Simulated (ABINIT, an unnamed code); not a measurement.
# A GW run on K3AlH6 (I4/mmm) in ABINIT, with inputs changed, part 2 of 2

Aim: change inputs of a GW run on K3AlH6 (I4/mmm) and see what moves.

ABINIT 10.8.3; LDA and many-body steps on it, plane waves. Known limits of the many-body steps: not at the basis limit; coarse k mesh.

So far. Step 2 (Screening, 2×2×2 mesh, 122 bands, screening to 114.3 eV): Local fields lower ε∞ by 14 %. On a Γ-centred mesh this coarse the value itself is usually too large, while a short band sum pulls it down. Step 3 (Base): The gap on the mesh goes from 1.33 eV to 3.21 eV, a correction of +1.88 eV.

## 5. Screening cutoff above the file's

Level of this step: G0W0 on LDA, plane waves, norm-conserving pseudopotentials (ABINIT).

run.abi

```
acell 3*1.0 Angstrom
rprim 
  -2.926296000000 2.926296000000 4.621290000000
  2.926296000000 -2.926296000000 4.621290000000
  2.926296000000 2.926296000000 -4.621290000000
ntypat 3
znucl 19 13 1
natom 10
typat 1 1 1 2 3 3 3 3 3 3
xred 
  0.250000000000 0.750000000000 0.500000000000
  0.750000000000 0.250000000000 0.500000000000
  0.500000000000 0.500000000000 0.000000000000
  0.000000000000 0.000000000000 0.000000000000
  0.000000000000 0.704168000000 0.704168000000
  0.704168000000 0.000000000000 0.704168000000
  0.295832000000 0.000000000000 0.295832000000
  0.000000000000 0.295832000000 0.295832000000
  0.209262000000 0.209262000000 0.000000000000
  0.790738000000 0.790738000000 0.000000000000
pp_dirpath "pseudos"
pseudos "K.upf, Al.upf, H.upf"
ecut 32
ngkpt 2 2 2
nshiftk 1
shiftk 0 0 0
kptopt 1
chksymbreak 0
istwfk *1
occopt 1
irdwfk 1
optdriver 4
nband 122
gwcalctyp 0
ecutsigx 32
symsigma 1
nkptgw 2
kptgw 
  0.5000000000 0.5000000000 0.0000000000
  0.0000000000 0.0000000000 0.0000000000
bdgw 
  17 20
  17 20
ecuteps 16.8
irdscr 1
ppmodel 1
indata_prefix "in"
outdata_prefix "out"
tmpdata_prefix "tmp"
```

On the command line:

```bash
OMP_NUM_THREADS=1 mpirun -n 4 abinit run.abi > log
```

Log:

```text
.Version 10.8.3 of ABINIT. v10.8.2 released Aug 2026.

 Symmetries : space group I4/m m m (#139); Bravais tI (body-center tetrag.)
[... echo of the input left out ...]
== DATASET  1 ==================================================================
-   mpi_nproc: 4, omp_nthreads: 1 (-1 if OMP is not activated)

--- !DatasetInfo
iteration_state: {dtset: 1, }
dimensions: {natom: 10, nkpt: 4, mband: 122, nsppol: 1, nspinor: 1, nspden: 1, mpw: 9282, }
cutoff_energies: {ecut:  32.0, pawecutdg:  -1.0, }
electrons: {nelect:   3.60000000E+01, charge:   0.00000000E+00, occopt:   1.00000000E+00, tsmear:   1.00000000E-02, }

 SIGMA: Calculation of the GW corrections

 Based on a program developped by R.W. Godby, V. Olevano, G. Onida, and L. Reining.
 Incorporated in ABINIT by V. Olevano, G.-M. Rignanese, and M. Torrent.
.Using double precision arithmetic ; gwpc =  8

[... cell and pseudopotentials left out ...]
--------------------------------------------------------------------------------

 ==== K-mesh for the wavefunctions ====
 Number of points in the irreducible wedge :     4
[... list of points left out ...]
 Together with 16 symmetry operations and time-reversal symmetry
 yields     8 points in the full Brillouin Zone.

 ==== Q-mesh for screening function ====
 Number of points in the irreducible wedge :     4
[... list of points left out ...]
 Together with 16 symmetry operations and time-reversal symmetry
 yields     8 points in the full Brillouin Zone.

 vcoul_init : cutoff-mode = AUXILIARY_FUNCTION
 q-points for optical limit:   1
     1)      0.000010    0.000020    0.000030
 setmesh: FFT mesh size selected  =   120x  120x  120
          total number of points  =      1728000

 Number of electrons calculated from density =   36.0000; Expected =   36.0000
[...]
number of omega for Sigma on real axis              0
 max omega for Sigma on real axis  [eV]           0.00
 zcut for avoiding poles [eV]                     0.10

 EPSILON^-1 parameters (SCR file):
 dimension of the eps^-1 matrix on file            445
 dimension of the eps^-1 matrix used               445
 number of plane-waves for wavefunctions          9207
 number of bands                                   122
 number of q-points in IBZ                           4
 number of frequencies                               2
 number of real frequencies                          1
 number of imag frequencies                          1

 matrix elements of self-energy operator (all in [eV])

 Perturbative Calculation

--- !SelfEnergy_ee
iteration_state: {dtset: 1, }
kpoint     : [   0.500,    0.500,    0.000, ]
spin       : 1
KS_gap     :    1.675
QP_gap     :    3.713
Delta_QP_KS:    2.038
data: !SigmaeeData |
     Band     E0 <VxcDFT>   SigX SigC(E0)      Z dSigC/dE  Sig(E)    E-E0       E
       17   1.173 -10.272 -12.815   1.555   0.796  -0.256 -11.058  -0.787   0.386
       18   2.659 -11.422 -13.976   1.730   0.789  -0.268 -12.072  -0.650   2.009
       19   4.334  -7.708  -3.158  -2.899   0.841  -0.189  -6.320   1.389   5.722
[...]
--- !SelfEnergy_ee
iteration_state: {dtset: 1, }
kpoint     : [   0.000,    0.000,    0.000, ]
spin       : 1
KS_gap     :    2.919
QP_gap     :    4.931
Delta_QP_KS:    2.013
data: !SigmaeeData |
     Band     E0 <VxcDFT>   SigX SigC(E0)      Z dSigC/dE  Sig(E)    E-E0       E
[...]
19   3.991  -8.167  -3.850  -2.839   0.831  -0.203  -6.939   1.228   5.219
       20   5.572  -8.175  -3.251  -2.946   0.838  -0.194  -6.518   1.657   7.229

== END DATASET(S) ==============================================================
================================================================================

 -outvars: echo values of variables after computation  --------
           etotal      0.0000000000E+00
            nband         122
             nkpt           4
          spgroup         139
 [... the other variables as echoed above ...]

 Calculation completed.
```

The run ended normally, though the input holds a fault or crude settings.

The fault put into this input: screening cutoff above the file's. It printed a gap of 3.21 eV, the value of the sound run: the program fell back on what its files hold, so an unchanged gap is no proof of convergence.

## 6. The runs together

```
                                 run   mesh  bands  screening cutoff (eV)  DFT gap (eV)  gap on the mesh (eV)  direct (eV)  ε∞ used
                                base  2×2×2    122                  114.3         1.333                 3.210        3.713     3.25
smaller part of the screening matrix  2×2×2    122                   29.9         1.333                 3.133        3.562     3.25
```

## 7. Results

```
base                                 : 3.210 eV
smaller part of the screening matrix : 3.133 eV
known limits                         : not at the basis limit; coarse k mesh
```

What this shows: Smaller part of the screening matrix: −0.077 eV against base (keys changed: ecuteps). Bands and cutoff are finite, so the gap is not at the basis limit. The miss can reach some tenths of an eV and take either sign; the mesh is an error of its own. In the G0W0 runs levels were corrected at 2 k points alone, so a gap called «on the mesh» is the least over those, and an edge elsewhere would be missed. The 2×2×2 mesh is coarse for this cell, which bears on the long-range parts of exchange and screening.

[Paths, hosts, dates, memory and timing lines, banners, echoed tables and standing remarks are left out of the program output.]

[Logs are printed without paths, hosts, clocks, repeated set-up lines and the standing remarks that a program may print on its own settings, such as how far it seeks lower states.]

[Runs of the session that timed out or met a known fault of the program may be left out.]

[Hosts, paths, dates, database ids (printed as entryN), source tags and the programs' standing remarks are cut or masked in the printed files.]

[G0W0 gaps are taken among the corrected bands and points alone; a level outside them can change the order at an edge.]

[Where the unnamed code stands beside ABINIT at settings called matched, ABINIT's density can come from a denser mesh and the files from another edition; pairs whose starting gaps differed by over 0.03 eV were left out, so agreement reads better than it is.]
